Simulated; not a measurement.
# K2S: what the settings do to the optical spectrum

How far do the settings move the optical read-outs of K2S?

Method: DFT, PBE, plane-wave PAW, default files, scalar-relativistic, independent-particle optical response without local fields.

In doubt: masses and optical values from hybrid runs of this build are listed as unsure, which bears on optical spectra.

## 1. The structure

The structure is cubic, space group Fm-3m (No. 225). Conventional cell: a = 7.391 Å, b = 7.391 Å, c = 7.391 Å, α = 90.00°, β = 90.00°, γ = 90.00°. Nearest to K lie 4 S at 3.20 Å. S has 8 K at 3.20 Å nearest. Farther neighbours and most contacts between anions are not listed.

## 2. Spectrum

The spectrum is a sum over vertical transitions between filled and empty bands at the fixed density, so many empty bands are needed.

Contents of input.yaml:

```yaml
crystal:
  lattice:
    - [0.0, 3.6955, 3.6955]
    - [3.6955, 0.0, 3.6955]
    - [3.6955, 3.6955, 0.0]
  atoms:
    - { symbol: K, position: [0.75, 0.75, 0.75] }
    - { symbol: K, position: [0.25, 0.25, 0.25] }
    - { symbol: S, position: [0.0, 0.0, 0.0] }
kpoints:
  mp_grid: { grid: [5, 5, 5] }
scf:
  occupations: { method: fixed }
hamiltonian:
  xc: pbe
  pseudopotentials: { kind: paw }
output:
  optics:
    e_range: [0, 20]
    de: 0.05
    sigma: 0.1
    nscf_kmesh: { grid: [6, 6, 6] }
    bands: { spectra_wanted_up_to: 20 }
```

Launch:

```console
> dft run input.yaml --threads 4 --pin off --max-ram 8192MiB --backend cpu --events-out ev --progress --plain --runs-dir out
```

Numbers of over 12 decimals in the logs are rounded to 6 here.

The program printed:

```text
[...]
Crystal: 3 atoms, lattice volume = 100.937 Å³
Basis set: ecut = 420 eV, 1989 PW (Γ)
Bands: 16, of which v1, the nominal top of the filled ones, is band 12 counted from 1 (11 counted from 0)
[...]
Space group: Fm-3m (ITA 225), of the structure as read, at distance tolerance 4.7e-5 Å
k-points: 10 of 125
[...]
preconditioner: auto → none  [insulator: Δε(μ)=2.423 eV  Ē_g=14.048 eV  n_scr=14 (ndim 8)  ℏωp=16.5 eV  f_vac=0.137  ε∞_Penn≈2.4]
[...]
SCF 1 converged in 8 iterations: F = -3980.854371 eV  dr2 = 9.26e-12
[...]
SCF converged after 8 iterations
Free energy (F): -3980.854371 eV
[...]
Fermi energy:    2.640770 eV
[...]
(head of the table of spectra)
# eps_inf(xx yy zz) = 3.503607 3.503607 3.503607
# eps_inf_bands = all
# eps_inf_summed_bands(xx yy zz) = 3.495270 3.495270 3.495270
# eps_inf_completed(xx yy zz) = 3.503607 3.503607 3.503607
# k_sum = mesh_cells
# eps2_relative_error = 0.0038
# eps_inf_relative_error = 0.0039
# f_sum_n_eff(xx yy zz) = 18.250273 18.250273 18.250273 of n_electrons = 24.000000
# f_sum_n_eff_momentum_only(xx yy zz) = 20.927390 20.927390 20.927390
# n_bands = 57
# n_bands_set_by = photon_energy
# valid_up_to_ev = 27.429157
# evaluated_top_ev = 59.600000
# all_electron_strengths = true
# band_completion = completed
# lanczos_steps = 5
# wanted_up_to_ev = 20.000000
# change_inside_cells = 0.0000 (estimated)
```

Wall time 11 s (4 threads of Intel Xeon Platinum 8259CL at 2.50GHz (Skylake/Cascade Lake), shared host); peak memory 0.76 GiB.

Numbers from this step:

| Quantity | Value |
| --- | --- |
| electronic dielectric constant ε∞, mean over x, y and z (by symmetry where fewer were run) | 3.504 |
| absorption onset, first axis (α over 10⁴ cm⁻¹, or the direct gap if that lies higher) | 2.598 eV |
| main peak of Im epsilon, first axis | 5.507 eV |
| centre of weight of the strongest loss peak in the window | 9.773 eV |
| photocurrent from vertical transitions in a film 500 nm thick on a perfect mirror (two passes), AM1.5G, no front reflection, all carriers collected | 4.903 mA/cm² |
| least direct gap on the mesh | 2.598 eV |
| bands summed | 57 |
| spectra valid up to | 27.43 eV |
| program's estimate of the k-sum error in Im epsilon | 0.38 % |
| electrons in the f-sum | 18.25 |

The Im ε, any direction has structure finer than the step of the table below, so its rows give means over 0.5 eV, whole bins alone (the curve runs from 0 to 20 eV). Peaks (eV: height): 4.30: 5.76, 5.50: 7.32, 8.55: 4.37, 11.90: 1.52, 18.05: 2.13.

Table of Im ε, any direction by photon energy; means over each step:

photon energy (eV), Im ε, any direction and a bar:
```
      2.0       0.00 
      2.5       0.15 #
      3.0       1.00 #####
      3.5       1.68 #########
      4.0       3.70 ###################
      4.5       2.85 ###############
      5.0       0.41 ##
      5.5       5.77 ##############################
      6.0       4.75 #########################
      6.5       2.72 ##############
      7.0       1.29 #######
      7.5       2.08 ###########
      8.0       2.51 #############
      8.5       3.75 ###################
      9.0       1.54 ########
      9.5       0.69 ####
     10.0       0.45 ##
     10.5       0.30 ##
     11.0       0.32 ##
     11.5       1.09 ######
     12.0       1.23 ######
     12.5       0.88 #####
     13.0       0.95 #####
     13.5       0.62 ###
     14.0       0.33 ##
     14.5       0.37 ##
     15.0       0.23 #
     15.5       0.18 #
     16.0       0.14 #
     16.5       0.48 ##
     17.0       0.39 ##
     17.5       0.19 #
     18.0       1.55 ########
     18.5       1.55 ########
     19.0       1.07 ######
     19.5       0.86 ####
```

## 3. Base functional on a coarse mesh, 5×5×5

A hybrid is affordable only on a coarse mesh and without interpolation, so the base functional is run as a yardstick in that way too.

input.yaml, the sections that differ from step 2:

```yaml
kpoints:
  mp_grid: { grid: [4, 4, 4] }
scf:
  occupations: { method: fixed }
  n_extra_bands: 14
output:
  optics:
    e_range: [0, 12]
    de: 0.05
    sigma: 0.2
    nscf_kmesh: { grid: [5, 5, 5] }
    kdotp_interpolation: "off"
    bands: scf
# crystal, hamiltonian: as in step 2
```

The program printed:

```text
[...]
Crystal: 3 atoms, lattice volume = 100.937 Å³
Basis set: ecut = 420 eV, 1989 PW (Γ)
Bands: 26, of which v1, the nominal top of the filled ones, is band 12 counted from 1 (11 counted from 0)
[...]
k-points: 8 of 64
[...]
SCF 1 converged in 8 iterations: F = -3980.854094 eV  dr2 = 1.73e-12
[...]
SCF converged after 8 iterations
Free energy (F): -3980.854094 eV
[...]
Fermi energy:    2.651152 eV
[...]
(head of the table of spectra)
# eps_inf(xx yy zz) = 3.347051 3.347051 3.347051
# eps_inf_bands = summed_by_request
# eps_inf_summed_bands(xx yy zz) = 3.347051 3.347051 3.347051
# k_sum = mesh_points (output.optics.kdotp_interpolation: off)
# eps_inf_relative_error = 0.0136
# f_sum_n_eff(xx yy zz) = 14.293150 14.293150 14.293150 of n_electrons = 24.000000
# f_sum_n_eff_momentum_only(xx yy zz) = 15.908278 15.908278 15.908278
# n_bands = 26
# valid_up_to_ev = 10.560025
# loss_band_truncation_warned_of = loss_summed_bands_xx loss_summed_bands_yy loss_summed_bands_zz
# evaluated_top_ev = 42.150000
# all_electron_strengths = true
```

It took 2 s on 4 threads; peak memory 0.34 GiB.

Numbers from this step:

| Quantity | Value |
| --- | --- |
| electronic dielectric constant ε∞, mean over x, y and z (by symmetry where fewer were run) | 3.347 |
| bands summed | 26 |
| spectra valid up to | 10.56 eV |
| electrons in the f-sum | 14.29 |

The sum runs over mesh points 0.29 Å⁻¹ apart with no interpolation, so peaks are partly noise of the mesh and static values carry its error.

The runs together. The Im ε by photon energy; read off at these points:

```tsv
photon energy (eV)	base run	base functional on a coarse mesh, 5×5×5
2.0	0	8.1e-5
3.0	1.02	0.227
4.0	3.69	3.93
4.2	4.80	4.95
4.3	5.76	4.70
5.0	0.0968	0.158
5.5	7.32	6.33
5.6	6.68	6.20
6.0	5.02	4.69
7.0	0.936	1.91
8.0	2.41	1.97
8.6	4.03	4.03
9.0	1.33	1.31
10.0	0.404	0.437
11.0	0.269	-
12.0	1.32	-
13.0	0.998	-
14.0	0.308	-
15.0	0.229	-
16.0	0.130	-
17.0	0.365	-
18.0	2.01	-
18.6	1.81	-
19.0	1.03	-
20.0	1.91	-
```

ε∞ goes from 3.50 to 3.35 and the least direct gap stays at 2.60 eV, in 19 % of the base run's time. The lines are 0.2 eV wide here and 0.1 eV there, which moves peaks by itself. This run lacks the estimate for the higher bands; the summed bands alone gave 3.50 in the other.

## 4. Hybrid HSE06

A hybrid functional mixes in exact exchange, which opens the gap towards quasiparticle values at a higher cost.

This step: DFT, HSE06, plane-wave PAW, default files, scalar-relativistic, independent-particle optical response without local fields.

Edit input.yaml of step 3 so:

```diff
@@ -15,3 +15,3 @@
 hamiltonian:
-  xc: pbe
+  xc: hse06
   pseudopotentials: { kind: paw }
@@ -23,3 +23,2 @@
     nscf_kmesh: { grid: [5, 5, 5] }
-    kdotp_interpolation: "off"
     bands: scf
```

The program printed:

```text
[...]
Crystal: 3 atoms, lattice volume = 100.937 Å³
Basis set: ecut = 420 eV, 1989 PW (Γ)
Bands: 26, of which v1, the nominal top of the filled ones, is band 12 counted from 1 (11 counted from 0)
[...]
k-points: 8 of 64
[...]
SCF 3 converged in 5 iterations: F = -3983.280390 eV  dr2 = 6.34e-12
[...]
SCF 4 converged in 2 iterations: F = -3983.280390 eV  dr2 = 3.74e-12
[...]
Free energy (F): -3983.280390 eV
[...]
Fermi energy:    1.960134 eV
[...]
(head of the table of spectra)
# eps_inf(xx yy zz) = 2.817173 2.817173 2.817173
# eps_inf_bands = summed_by_request
# eps_inf_summed_bands(xx yy zz) = 2.817173 2.817173 2.817173
# k_sum = mesh_points (a hybrid's exchange is known at the k-points alone)
# f_sum_n_eff(xx yy zz) = 15.586413 15.586413 15.586413 of n_electrons = 24.000000
# f_sum_n_eff_momentum_only(xx yy zz) = 13.648649 13.648649 13.648649
# n_bands = 26
# valid_up_to_ev = 9.227641
[...]
# evaluated_top_ev = 46.150000
# all_electron_strengths = true
```

Run time: 3.1 min. Hardware: 4 threads; peak memory 1.2 GiB; 11 min of CPU time.

This step gave:

* electronic dielectric constant ε∞, mean over x, y and z (by symmetry where fewer were run): 2.817
* least direct gap on the mesh: 3.519 eV
* spectra valid up to: 9.228 eV
* electrons in the f-sum: 15.59

The sum runs over mesh points 0.29 Å⁻¹ apart with no interpolation, so peaks are partly noise of the mesh and static values carry its error.

The runs together. The Im ε by photon energy; read off at these points:

```tsv
photon energy (eV)	yardstick	hybrid HSE06
2.00	8.1e-5	0
2.50	0.480	0
2.60	0.609	0
3.00	0.227	5.1e-4
3.35	2.60	0.211
3.50	2.24	0.427
4.00	3.93	0.438
4.15	4.98	1.49
4.50	2.82	1.60
5.00	0.158	3.82
5.10	0.459	4.20
5.50	6.33	2.10
6.00	4.69	0.0571
6.50	2.02	4.50
6.65	1.19	5.52
7.00	1.91	4.95
7.50	1.83	3.93
8.00	1.97	0.951
8.50	4.26	1.67
9.00	1.31	1.92
9.50	0.794	-
10.00	0.437	-
10.50	0.313	-
```

Against “base functional on a coarse mesh, 5×5×5”: ε∞ goes from 3.35 to 2.82 and the least direct gap goes from 2.60 to 3.52 eV, at 92 times that run's time.

## 5. Functional LDA

Another local or semilocal functional on the same cell shows how much of the result is the choice of functional.

This step: DFT, LDA, plane-wave PAW, default files, scalar-relativistic, independent-particle optical response without local fields.

Contents of input.yaml:

```yaml
crystal:
  lattice:
    - [0.0, 3.6955, 3.6955]
    - [3.6955, 0.0, 3.6955]
    - [3.6955, 3.6955, 0.0]
  atoms:
    - { symbol: K, position: [0.75, 0.75, 0.75] }
    - { symbol: K, position: [0.25, 0.25, 0.25] }
    - { symbol: S, position: [0.0, 0.0, 0.0] }
kpoints:
  mp_grid: { grid: [5, 5, 5] }
scf:
  occupations: { method: fixed }
hamiltonian:
  xc: lda
  pseudopotentials: { kind: paw }
output:
  optics:
    e_range: [0, 20]
    de: 0.05
    sigma: 0.1
    nscf_kmesh: { grid: [6, 6, 6] }
    bands: { spectra_wanted_up_to: 20 }
```

The program printed:

```text
[...]
Crystal: 3 atoms, lattice volume = 100.937 Å³
Basis set: ecut = 420 eV, 1989 PW (Γ)
Bands: 16, of which v1, the nominal top of the filled ones, is band 12 counted from 1 (11 counted from 0)
[...]
k-points: 10 of 125
[...]
SCF 1 converged in 8 iterations: F = -3865.400254 eV  dr2 = 2.38e-12
[...]
SCF converged after 8 iterations
Free energy (F): -3865.400254 eV
[...]
Fermi energy:    2.335527 eV
[...]
(head of the table of spectra)
# eps_inf(xx yy zz) = 3.730974 3.730974 3.730974
# eps_inf_bands = all
# eps_inf_summed_bands(xx yy zz) = 3.722717 3.722717 3.722717
# eps_inf_completed(xx yy zz) = 3.730974 3.730974 3.730974
# k_sum = mesh_cells
# eps2_relative_error = 0.0032
# eps_inf_relative_error = 0.0038
# f_sum_n_eff(xx yy zz) = 18.216779 18.216779 18.216779 of n_electrons = 24.000000
# f_sum_n_eff_momentum_only(xx yy zz) = 21.036555 21.036555 21.036555
# n_bands = 58
# n_bands_set_by = photon_energy
# valid_up_to_ev = 27.212350
# evaluated_top_ev = 59.550000
# all_electron_strengths = true
# band_completion = completed
# lanczos_steps = 5
# wanted_up_to_ev = 20.000000
# change_inside_cells = 0.0000 (estimated)
```

Elapsed: 6.2 s, on 4 threads; peak memory 0.79 GiB; 22 s of CPU time.

This step gave:

* electronic dielectric constant ε∞, mean over x, y and z (by symmetry where fewer were run): 3.731
* absorption onset, first axis (α over 10⁴ cm⁻¹, or the direct gap if that lies higher): 2.332 eV
* main peak of Im epsilon, first axis: 5.263 eV
* centre of weight of the strongest loss peak in the window: 9.665 eV
* photocurrent from vertical transitions in a film 500 nm thick on a perfect mirror (two passes), AM1.5G, no front reflection, all carriers collected: 8.220 mA/cm²
* least direct gap on the mesh: 2.332 eV
* bands summed: 58
* spectra valid up to: 27.21 eV
* program's estimate of the k-sum error in Im epsilon: 0.32 %
* electrons in the f-sum: 18.22

The Im ε has structure finer than the step of the table below, so its rows give means over 0.5 eV, whole bins alone (the curve runs from 0 to 20 eV). Peaks (eV: height): base run 4.30: 5.76, 5.50: 7.32, 8.55: 4.37, 11.90: 1.52, 18.05: 2.13; functional LDA 4.10: 5.89, 5.25: 7.62, 8.40: 4.29, 11.85: 1.41, 17.70: 2.06, 19.70: 1.92.

The runs together. Table of Im ε by photon energy; means over each step:

```tsv
photon energy (eV)	base run	functional LDA
1.5	0	0
2.0	0	0.00316
2.5	0.155	0.680
3.0	0.997	1.35
3.5	1.68	2.66
4.0	3.70	4.61
4.5	2.85	1.16
5.0	0.409	2.85
5.5	5.77	5.83
6.0	4.75	4.09
6.5	2.72	1.94
7.0	1.29	1.54
7.5	2.08	2.00
8.0	2.51	2.99
8.5	3.75	3.30
9.0	1.54	1.17
9.5	0.689	0.658
10.0	0.446	0.415
10.5	0.301	0.269
11.0	0.324	0.400
11.5	1.09	1.15
12.0	1.23	1.14
12.5	0.876	0.860
13.0	0.951	0.904
13.5	0.623	0.536
14.0	0.331	0.341
14.5	0.370	0.379
15.0	0.230	0.237
15.5	0.176	0.184
16.0	0.142	0.342
16.5	0.481	0.555
17.0	0.392	0.130
17.5	0.190	1.27
18.0	1.55	1.55
18.5	1.55	1.30
19.0	1.07	0.728
19.5	0.860	1.59
```

ε∞ goes from 3.50 to 3.73, the least direct gap goes from 2.60 to 2.33 eV, the onset goes from 2.60 to 2.33 eV and the main peak goes from 5.51 to 5.26 eV, in 58 % of the base run's time.

## 6. The ladder

Times are for 4 threads of Intel Xeon Platinum 8259CL at 2.50GHz (Skylake/Cascade Lake), shared host. The runs compared:

```tsv
no.	run	electronic dielectric constant ε∞, mean over x, y and z (by symmetry where fewer were run)	least direct gap on the mesh (eV)	time	memory (GiB)
1	spectrum	3.504	2.598	11 s	0.76
2	base functional on a coarse mesh, 5×5×5 (k not converged)	3.347	2.598	2 s	0.34
3	hybrid HSE06 (k not converged)	2.817	3.519	3.1 min	1.2
4	functional LDA	3.731	2.332	6.2 s	0.79
```

## 7. Summary of results

```yaml
electronic_dielectric_constant_eps_infinity_mean_over_x_y_and_z_by_symmetry_where_fewer_were_run_independent_particles: 3.50
absorption_onset_first_axis_alpha_over_1e4_cm_minus1_or_the_direct_gap_if_that_lies_higher: 2.60 eV
main_peak_of_im_epsilon_first_axis: 5.51 eV
centre_of_weight_of_the_strongest_loss_peak_in_the_window_first_axis: 9.77 eV
photocurrent_from_vertical_transitions_in_a_film_500_nm_thick_on_a_perfect_mirror_two_passes_am1p5g_no_front_reflection_all_carriers_collected: 4.90 mA/cm²
```

What this shows: ε∞ moves most in “hybrid HSE06, against base functional on a coarse mesh, 5×5×5” (-16 %) and “functional LDA” (+6 %). Absorption passes 10⁴ cm⁻¹ from the direct gap on, 2.60 eV, inside the visible range. Across the runs of step 6 the electronic dielectric constant ε∞, mean over x, y and z (by symmetry where fewer were run) runs from 2.82 (hybrid HSE06 (k not converged)) to 3.73 (functional LDA), while the wall time spans a factor of 92. Excitons and phonon-assisted transitions are missing, and so are local fields; PBE gaps are as a rule too small, which pulls the onset down and ε∞ up. In the base run ε includes the program's bounded estimate of what the bands above those summed add.

[Logs are printed without paths, hosts, clocks, repeated set-up lines and the standing remarks that a program may print on its own settings, such as how far it seeks lower states.]

[Hosts, paths, dates, database ids (printed as entryN), source tags and the programs' standing remarks are cut or masked in the printed files.]
